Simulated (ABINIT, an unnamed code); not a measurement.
# Quasiparticle gap of LiBH4 (F-43m) in ABINIT, part 2 of 3

Aim: the G0W0 gap of LiBH4 (F-43m) on PBEsol, step by step.

ABINIT 10.8.3.22 (patched build); PBEsol and many-body steps on it, plane waves. Known limits of the many-body steps: not at the basis limit; coarse k mesh.

So far. Step 2 (Ground state): The gap is indirect, with the least direct gap 0.31 eV higher.

**3. Bands along the symmetry lines**

Level of this step: DFT, PBEsol, plane waves, norm-conserving pseudopotentials (ABINIT).

The cheap functional maps the bands first; the places of the edges decide which points the dearer methods must see.

Input file run.abi:

```
acell 3*1.0 Angstrom
rprim 
  0.000000000000 2.855319000000 2.855319000000
  2.855319000000 0.000000000000 2.855319000000
  2.855319000000 2.855319000000 -0.000000000000
ntypat 3
znucl 3 5 1
natom 6
typat 1 2 3 3 3 3
xred 
  0.000000000000 0.000000000000 0.000000000000
  0.500000000000 0.500000000000 0.500000000000
  0.376786667500 0.376786667500 0.376786667500
  0.869639997500 0.376786667500 0.376786667500
  0.376786667500 0.376786667500 0.869639997500
  0.376786667500 0.869639997500 0.376786667500
pp_dirpath "pseudos"
pseudos "Li.upf, B.upf, H.upf"
ecut 34
iscf -2
irdden 1
kptopt 0
nkpt 50
kpt 
  0.00000000 0.00000000 0.00000000
  -0.06250000 -0.06250000 0.00000000
  -0.12500000 -0.12500000 0.00000000
  -0.18750000 -0.18750000 0.00000000
  -0.25000000 -0.25000000 0.00000000
  -0.31250000 -0.31250000 0.00000000
  -0.37500000 -0.37500000 0.00000000
  -0.43750000 -0.43750000 0.00000000
  -0.50000000 -0.50000000 0.00000000
  -0.48437500 -0.48437500 0.03125000
  -0.46875000 -0.46875000 0.06250000
  -0.45312500 -0.45312500 0.09375000
  -0.43750000 -0.43750000 0.12500000
  -0.42187500 -0.42187500 0.15625000
  -0.40625000 -0.40625000 0.18750000
  -0.39062500 -0.39062500 0.21875000
  -0.37500000 -0.37500000 0.25000000
  -0.37500000 0.00000000 0.37500000
  -0.32812500 0.00000000 0.32812500
  -0.28125000 0.00000000 0.28125000
  -0.23437500 0.00000000 0.23437500
  -0.18750000 0.00000000 0.18750000
  -0.14062500 0.00000000 0.14062500
  -0.09375000 0.00000000 0.09375000
  -0.04687500 0.00000000 0.04687500
  0.00000000 0.00000000 0.00000000
  0.00000000 0.00000000 0.06250000
  0.00000000 0.00000000 0.12500000
  0.00000000 0.00000000 0.18750000
  0.00000000 0.00000000 0.25000000
  0.00000000 0.00000000 0.31250000
  0.00000000 0.00000000 0.37500000
  0.00000000 0.00000000 0.43750000
  -0.00000000 0.00000000 0.50000000
  -0.06250000 -0.03125000 0.46875000
  -0.12500000 -0.06250000 0.43750000
  -0.18750000 -0.09375000 0.40625000
  -0.25000000 -0.12500000 0.37500000
  -0.31250000 -0.15625000 0.34375000
  -0.37500000 -0.18750000 0.31250000
  -0.43750000 -0.21875000 0.28125000
  -0.50000000 -0.25000000 0.25000000
  -0.50000000 -0.28125000 0.21875000
  -0.50000000 -0.31250000 0.18750000
  -0.50000000 -0.34375000 0.15625000
  -0.50000000 -0.37500000 0.12500000
  -0.50000000 -0.40625000 0.09375000
  -0.50000000 -0.43750000 0.06250000
  -0.50000000 -0.46875000 0.03125000
  -0.50000000 -0.50000000 0.00000000
istwfk *1
nband 12
nbdbuf 2
tolwfr 1e-08
nstep 40
prtwf 0
prtvol 0
indata_prefix "in"
outdata_prefix "out"
tmpdata_prefix "tmp"
```

Started as:

```bash
$ abinit run.abi > log
```

Numbers of over 12 decimals in the logs are rounded to 6 here.

What it wrote:

```text
.Version 10.8.3.22 of ABINIT. v10.8.2 released Aug 2026.

 Symmetries : space group F-4 3 m (#216); Bravais cF (face-center cubic)
[... echo of the input left out ...]
== DATASET  1 ==================================================================
-   mpi_nproc: 1, omp_nthreads: -1 (-1 if OMP is not activated)

--- !DatasetInfo
iteration_state: {dtset: 1, }
dimensions: {natom: 6, nkpt: 50, mband: 12, nsppol: 1, nspinor: 1, nspden: 1, mpw: 3004, }
cutoff_energies: {ecut:  34.0, pawecutdg:  -1.0, }
electrons: {nelect:   1.00000000E+01, charge:   0.00000000E+00, occopt:   1.00000000E+00, tsmear:   1.00000000E-02, }

 Real(R)+Recip(G) space primitive vectors, cartesian coordinates (Bohr,Bohr^-1):
 R(1)=  0.0000000  5.3957709  5.3957709  G(1)= -0.0926652  0.0926652  0.0926652
 R(2)=  5.3957709  0.0000000  5.3957709  G(2)=  0.0926652 -0.0926652  0.0926652
 R(3)=  5.3957709  5.3957709  0.0000000  G(3)=  0.0926652  0.0926652 -0.0926652
 Unit cell volume ucvol=  3.1418866E+02 bohr^3
 Angles (23,13,12)=  6.00000000E+01  6.00000000E+01  6.00000000E+01 degrees

 getcut: wavevector=  0.0000  0.0000  0.0000  ngfft=  45  45  45
         ecut(hartree)=     34.000   => boxcut(ratio)=   2.19674

--- Pseudopotential description ------------------------------------------------
- Li Generated using ONCVPSP code by D. R. Hamann
-  3.00000   3.00000  180301                  znucl, zion, pspdat
12 -116133 1 -1 1944                          pspcod,pspxc,lmax,lloc,mmax
     nproj     2     2
  pspatm : epsatm=    2.60875052
         --- l  ekb(1:nproj) -->
             0   -4.855856   -1.482423
             1   -2.171544   -0.427615
 pspatm: atomic psp has been read  and splines computed

- B Generated using ONCVPSP code by D. R. Hamann
-  5.00000   3.00000  180301                  znucl, zion, pspdat
12 -116133 1 -1 1534                          pspcod,pspxc,lmax,lloc,mmax
     nproj     2     2
  pspatm : epsatm=    3.20154509
         --- l  ekb(1:nproj) -->
             0    8.466603    1.247630
[...]
pspatm: atomic psp has been read  and splines computed

- H Generated using ONCVPSP code by D. R. Hamann
-  1.00000   1.00000  180301                  znucl, zion, pspdat
12 -116133 1 -1 1180                          pspcod,pspxc,lmax,lloc,mmax
     nproj     2     1
  pspatm : epsatm=    0.35585368
         --- l  ekb(1:nproj) -->
[...]
1   -0.494138
 pspatm: atomic psp has been read  and splines computed

--------------------------------------------------------------------------------

================================================================================
 prteigrs : about to open file out_EIG
 Non-SCF case, kpt    1 (  0.00000  0.00000  0.00000), residuals and eigenvalues=
  1.55E-09  9.14E-10  2.12E-09  2.63E-09  4.54E-09  3.80E-09  1.94E-09  4.75E-09
  7.99E-09  7.89E-09  2.89E-09  7.67E-09
[...]
2.01E-09  2.34E-09  4.03E-09  3.22E-09  8.69E-09  7.29E-09  4.56E-09  4.14E-09
  7.44E-09  1.40E-09  6.37E-05  2.33E-07
[...]
Non-SCF case, kpt   49 ( -0.50000 -0.46875  0.03125), residuals and eigenvalues=
[...]
Non-SCF case, kpt   50 ( -0.50000 -0.50000  0.00000), residuals and eigenvalues=
[...]
-1.6750E+00 -2.8561E-01 -2.0120E-01 -1.0646E-01 -1.0646E-01  1.5164E-01
  1.8441E-01  3.3762E-01  3.4702E-01  3.4702E-01  4.6918E-01  4.6918E-01

--- !ResultsGS
iteration_state: {dtset: 1, }
comment   : Summary of ground state results
lattice_vectors:
- [  0.0000000,   5.3957709,   5.3957709, ]
- [  5.3957709,   0.0000000,   5.3957709, ]
- [  5.3957709,   5.3957709,  -0.0000000, ]
lattice_lengths: [   7.63077,    7.63077,    7.63077, ]
lattice_angles: [ 60.000,  60.000,  60.000, ] # degrees, (23, 13, 12)
lattice_volume:   3.1418866E+02
convergence: {deltae:  0.000E+00, res2:  0.000E+00, residm:  9.980E-09, diffor:  0.000E+00, }
etotal    :  -1.24486064E+01
entropy   :   0.00000000E+00
fermie    :  -7.08920318E-02
cartesian_stress_tensor: null
pressure_GPa: null
xred      :
- [  0.0000E+00,   0.0000E+00,   0.0000E+00, Li]
- [  5.0000E-01,   5.0000E-01,   5.0000E-01,  B]
- [  3.7679E-01,   3.7679E-01,   3.7679E-01,  H]
- [  8.6964E-01,   3.7679E-01,   3.7679E-01,  H]
- [  3.7679E-01,   3.7679E-01,   8.6964E-01,  H]
- [  3.7679E-01,   8.6964E-01,   3.7679E-01,  H]
cartesian_forces: null
force_length_stats: {min: null, max: null, mean: null, }

 Integrated electronic density in atomic spheres:
 ------------------------------------------------
 Atom  Sphere_radius  Integrated_density
[...]
================================================================================

 ----iterations are completed or convergence reached----

 Mean square residual over all n,k,spin=   44.308E-10; max=  99.797E-10
 reduced coordinates (array xred) for    6 atoms
[...]
0.376786667500      0.376786667500      0.869639997500
       0.376786667500      0.869639997500      0.376786667500

 cartesian coordinates (angstrom) at end:
[...]
length scales=  1.889726125908  1.889726125908  1.889726125908 bohr
              =  1.000000000000  1.000000000000  1.000000000000 angstroms
 prteigrs : about to open file out_EIG
 Eigenvalues (hartree) for nkpt=  50  k points:
 kpt#   1, nband= 12, wtk=  1.00000, kpt=  0.0000  0.0000  0.0000 (reduced coord)
[...]
kpt#   2, nband= 12, wtk=  1.00000, kpt= -0.0625 -0.0625  0.0000 (reduced coord)
[...]
kpt#   3, nband= 12, wtk=  1.00000, kpt= -0.1250 -0.1250  0.0000 (reduced coord)
[...]
kpt#  49, nband= 12, wtk=  1.00000, kpt= -0.5000 -0.4687  0.0313 (reduced coord)
  -1.67500   -0.28561   -0.20100   -0.10702   -0.10650    0.15319    0.18539    0.33319
   0.34451    0.35032    0.46809    0.46865
 kpt#  50, nband= 12, wtk=  1.00000, kpt= -0.5000 -0.5000  0.0000 (reduced coord)
  -1.67499   -0.28561   -0.20120   -0.10646   -0.10646    0.15164    0.18441    0.33762
   0.34702    0.34702    0.46918    0.46918

== END DATASET(S) ==============================================================
================================================================================

 -outvars: echo values of variables after computation  --------
            nband          12
             nkpt          50
          spgroup         216
 [... the other variables as echoed above ...]

 Calculation completed.
```

This step gave:

```
gap                        : 5.992 eV
k of the valence top       : 0, 0, 0
k of the conduction bottom : 0, 0, 0.5
least direct gap           : 6.297 eV
```

The gap is 5.992 eV, as in the run before at this level.

The electronic bands at the labelled points (eV, zero at the top of the highest filled band; v1 is the highest filled band, c1 the lowest empty one):

```
    point     v4     v3     v2     v1    c1    c2     c3     c4
        Γ  -7.80   0.00   0.00   0.00  7.22  8.80   8.80   8.80
  halfway  -7.11  -1.56  -0.52  -0.52  6.85  8.25   9.19   9.72
        X  -5.84  -3.55  -0.97  -0.97  6.06  6.95  11.12  11.37
  halfway  -5.85  -3.50  -1.13  -0.91  6.33  7.20  10.54  11.04
        U  -5.92  -3.36  -1.37  -0.76  6.68  7.99   9.85  10.32
jump to K  -5.92  -3.36  -1.37  -0.76  6.68  7.99   9.85  10.32
  halfway  -7.06  -1.83  -0.73  -0.15  7.44  7.68   9.19   9.46
        Γ  -7.80   0.00   0.00   0.00  7.22  8.80   8.80   8.80
  halfway  -7.30  -1.55  -0.16  -0.16  6.77  8.86   8.86   9.04
        L  -6.53  -3.12  -0.30  -0.30  5.99  8.35   8.35  10.87
  halfway  -6.24  -3.12  -1.07  -0.57  6.97  7.90   9.16  10.08
        W  -5.85  -3.38  -1.37  -0.99  7.74  8.11   8.97   9.32
  halfway  -5.84  -3.47  -1.17  -0.98  6.68  7.36  10.15  10.47
        X  -5.84  -3.55  -0.97  -0.97  6.06  6.95  11.12  11.37
```

The electronic bands as a text plot (rows in eV, shown from -8.0 to 9.5 only):

```
    9.1 |+++++++            +++++++++++++++++        ++++++++
    8.4 | +  +++           +         +  ++++ +++++++++   +++
    7.6 | ++++  +++     +++ ++++++++++  +++           ++++++++
    6.9 |+    ++   +++++ +++++        ++   ++        ++      ++++
    6.2 |       +++++++++                    ++++++++         +++
    5.5 |
    4.7 |
    4.0 |
    3.3 |
    2.5 |
    1.8 |
    1.1 |
    0.4 |
   -0.4 |*********         *****************************
   -1.1 |    *    ************** **        *         ************
   -1.8 |     **                *           ***
   -2.5 |       ***         ****               *
   -3.3 |          *********                    *****************
   -4.0 |
   -4.7 |
   -5.5 |
   -6.2 |         ************                   ****************
   -6.9 |     ****            ***            ****
   -7.6 |*****                   ************
         Γ           X  U|K            Γ         L        W     X
```

**4. Empty states on the mesh, 4×4×4 mesh, 157 bands**

The sums over transitions need many empty states on a uniform mesh; this step solves for them.

Input file run.abi:

```
acell 3*1.0 Angstrom
rprim 
  0.000000000000 2.855319000000 2.855319000000
  2.855319000000 0.000000000000 2.855319000000
  2.855319000000 2.855319000000 -0.000000000000
ntypat 3
znucl 3 5 1
natom 6
typat 1 2 3 3 3 3
xred 
  0.000000000000 0.000000000000 0.000000000000
  0.500000000000 0.500000000000 0.500000000000
  0.376786667500 0.376786667500 0.376786667500
  0.869639997500 0.376786667500 0.376786667500
  0.376786667500 0.376786667500 0.869639997500
  0.376786667500 0.869639997500 0.376786667500
pp_dirpath "pseudos"
pseudos "Li.upf, B.upf, H.upf"
ecut 34
ngkpt 4 4 4
nshiftk 1
shiftk 0 0 0
kptopt 1
chksymbreak 0
iscf -2
irdden 1
istwfk *1
nband 157
nbdbuf 14
tolwfr 1e-09
nstep 60
prtvol 0
indata_prefix "in"
outdata_prefix "out"
tmpdata_prefix "tmp"
```

Started as:

```bash
$ abinit run.abi > log
```

What it wrote:

```text
.Version 10.8.3.22 of ABINIT. v10.8.2 released Aug 2026.

 Symmetries : space group F-4 3 m (#216); Bravais cF (face-center cubic)
[... echo of the input left out ...]
== DATASET  1 ==================================================================
-   mpi_nproc: 1, omp_nthreads: -1 (-1 if OMP is not activated)

--- !DatasetInfo
iteration_state: {dtset: 1, }
dimensions: {natom: 6, nkpt: 8, mband: 157, nsppol: 1, nspinor: 1, nspden: 1, mpw: 2996, }
cutoff_energies: {ecut:  34.0, pawecutdg:  -1.0, }
electrons: {nelect:   1.00000000E+01, charge:   0.00000000E+00, occopt:   1.00000000E+00, tsmear:   1.00000000E-02, }

 Real(R)+Recip(G) space primitive vectors, cartesian coordinates (Bohr,Bohr^-1):
 R(1)=  0.0000000  5.3957709  5.3957709  G(1)= -0.0926652  0.0926652  0.0926652
 R(2)=  5.3957709  0.0000000  5.3957709  G(2)=  0.0926652 -0.0926652  0.0926652
 R(3)=  5.3957709  5.3957709  0.0000000  G(3)=  0.0926652  0.0926652 -0.0926652
 Unit cell volume ucvol=  3.1418866E+02 bohr^3
 Angles (23,13,12)=  6.00000000E+01  6.00000000E+01  6.00000000E+01 degrees

 getcut: wavevector=  0.0000  0.0000  0.0000  ngfft=  45  45  45
         ecut(hartree)=     34.000   => boxcut(ratio)=   2.19674

--- Pseudopotential description ------------------------------------------------
- Li Generated using ONCVPSP code by D. R. Hamann
-  3.00000   3.00000  180301                  znucl, zion, pspdat
12 -116133 1 -1 1944                          pspcod,pspxc,lmax,lloc,mmax
     nproj     2     2
  pspatm : epsatm=    2.60875052
         --- l  ekb(1:nproj) -->
             0   -4.855856   -1.482423
             1   -2.171544   -0.427615
 pspatm: atomic psp has been read  and splines computed

- B Generated using ONCVPSP code by D. R. Hamann
-  5.00000   3.00000  180301                  znucl, zion, pspdat
12 -116133 1 -1 1534                          pspcod,pspxc,lmax,lloc,mmax
     nproj     2     2
  pspatm : epsatm=    3.20154509
         --- l  ekb(1:nproj) -->
             0    8.466603    1.247630
[...]
pspatm: atomic psp has been read  and splines computed

- H Generated using ONCVPSP code by D. R. Hamann
-  1.00000   1.00000  180301                  znucl, zion, pspdat
12 -116133 1 -1 1180                          pspcod,pspxc,lmax,lloc,mmax
     nproj     2     1
  pspatm : epsatm=    0.35585368
         --- l  ekb(1:nproj) -->
[...]
1   -0.494138
 pspatm: atomic psp has been read  and splines computed

--------------------------------------------------------------------------------

================================================================================
 prteigrs : about to open file out_EIG
 Non-SCF case, kpt    1 (  0.00000  0.00000  0.00000), residuals and eigenvalues=
  7.97E-11  1.06E-10  3.64E-11  1.41E-10  7.48E-10  2.27E-10  3.57E-11  2.74E-11
  2.11E-10  2.37E-10  2.99E-11  4.65E-11  3.49E-10  1.68E-11  1.53E-10  1.54E-10
  6.00E-11  1.59E-10  6.22E-10  1.71E-11  1.77E-11  2.85E-10  2.45E-11  2.80E-11
[...]
2.39E-04  4.48E-04  2.32E-05  7.37E-05  3.58E-05
 -1.6750E+00 -3.5746E-01 -7.0892E-02 -7.0892E-02 -7.0892E-02  1.9439E-01
  2.5260E-01  2.5260E-01  2.5260E-01  3.2405E-01  3.8658E-01  3.8658E-01
  3.8658E-01  4.5468E-01  4.5468E-01  6.8373E-01  7.9495E-01  7.9495E-01
[...]
4.2119E+00  4.2119E+00  4.2544E+00  4.2544E+00  4.2544E+00  4.2785E+00
  4.3286E+00  4.3293E+00  4.3309E+00  4.3345E+00  4.3412E+00  4.3435E+00
  4.3444E+00
 prteigrs : prtvol=0 or 1, do not print more k-points.

--- !ResultsGS
iteration_state: {dtset: 1, }
comment   : Summary of ground state results
lattice_vectors:
- [  0.0000000,   5.3957709,   5.3957709, ]
- [  5.3957709,   0.0000000,   5.3957709, ]
- [  5.3957709,   5.3957709,  -0.0000000, ]
lattice_lengths: [   7.63077,    7.63077,    7.63077, ]
lattice_angles: [ 60.000,  60.000,  60.000, ] # degrees, (23, 13, 12)
lattice_volume:   3.1418866E+02
convergence: {deltae:  0.000E+00, res2:  0.000E+00, residm:  9.992E-10, diffor:  0.000E+00, }
etotal    :  -1.24486064E+01
entropy   :   0.00000000E+00
fermie    :  -7.08920318E-02
cartesian_stress_tensor: null
pressure_GPa: null
xred      :
- [  0.0000E+00,   0.0000E+00,   0.0000E+00, Li]
- [  5.0000E-01,   5.0000E-01,   5.0000E-01,  B]
- [  3.7679E-01,   3.7679E-01,   3.7679E-01,  H]
- [  8.6964E-01,   3.7679E-01,   3.7679E-01,  H]
- [  3.7679E-01,   3.7679E-01,   8.6964E-01,  H]
- [  3.7679E-01,   8.6964E-01,   3.7679E-01,  H]
cartesian_forces: null
force_length_stats: {min: null, max: null, mean: null, }

 Integrated electronic density in atomic spheres:
 ------------------------------------------------
 Atom  Sphere_radius  Integrated_density
[...]
================================================================================

 ----iterations are completed or convergence reached----

 Mean square residual over all n,k,spin=   30.907E-11; max=  99.921E-11
 reduced coordinates (array xred) for    6 atoms
[...]
0.376786667500      0.376786667500      0.869639997500
       0.376786667500      0.869639997500      0.376786667500

 cartesian coordinates (angstrom) at end:
    1      0.000000     0.000000     0.000000
    2      2.855319     2.855319     2.855319
    3      2.151692     2.151692     2.151692
    4      2.151692     3.558946     3.558946
    5      3.558946     3.558946     2.151692
    6      3.558946     2.151692     3.558946
 length scales=  1.889726125908  1.889726125908  1.889726125908 bohr
              =  1.000000000000  1.000000000000  1.000000000000 angstroms
 prteigrs : about to open file out_EIG
 Eigenvalues (hartree) for nkpt=   8  k points:
 kpt#   1, nband=157, wtk=  0.01563, kpt=  0.0000  0.0000  0.0000 (reduced coord)
[...]
3.84443    3.89112    3.89112    3.89112    4.05679    4.05679    4.16467    4.21194
   4.21194    4.21194    4.25436    4.25436    4.25436    4.27851    4.32857    4.32932
   4.33094    4.33449    4.34123    4.34347    4.34440
 prteigrs : prtvol=0 or 1, do not print more k-points.

== END DATASET(S) ==============================================================
================================================================================

 -outvars: echo values of variables after computation  --------
            nband         157
             nkpt           8
          spgroup         216
 [... the other variables as echoed above ...]

 Calculation completed.
```

Numbers from this step:

| Property | Result |
| --- | --- |
| gap | 5.992 eV |
| k of the valence top | 0, 0, 0 |
| k of the conduction bottom | 0.5, 0, 0 |
| least direct gap | 6.297 eV |
| k points computed | 8 |
| lowest point of the top converged band, above the valence top | 113.4688 eV |

On this mesh the gap is 5.992 eV.

(Continued in part 3 of 3.)

[Paths, hosts, dates, memory and timing lines, banners, echoed tables and standing remarks are left out of the program output.]

[Logs are printed without paths, hosts, clocks, repeated set-up lines and the standing remarks that a program may print on its own settings, such as how far it seeks lower states.]

[Runs of the session that timed out or met a known fault of the program may be left out.]

[Hosts, paths, dates, database ids (printed as entryN), source tags and the programs' standing remarks are cut or masked in the printed files.]

[G0W0 gaps are taken among the corrected bands and points alone; a level outside them can change the order at an edge.]

[Where the unnamed code stands beside ABINIT at settings called matched, ABINIT's density can come from a denser mesh and the files from another edition; pairs whose starting gaps differed by over 0.03 eV were left out, so agreement reads better than it is.]
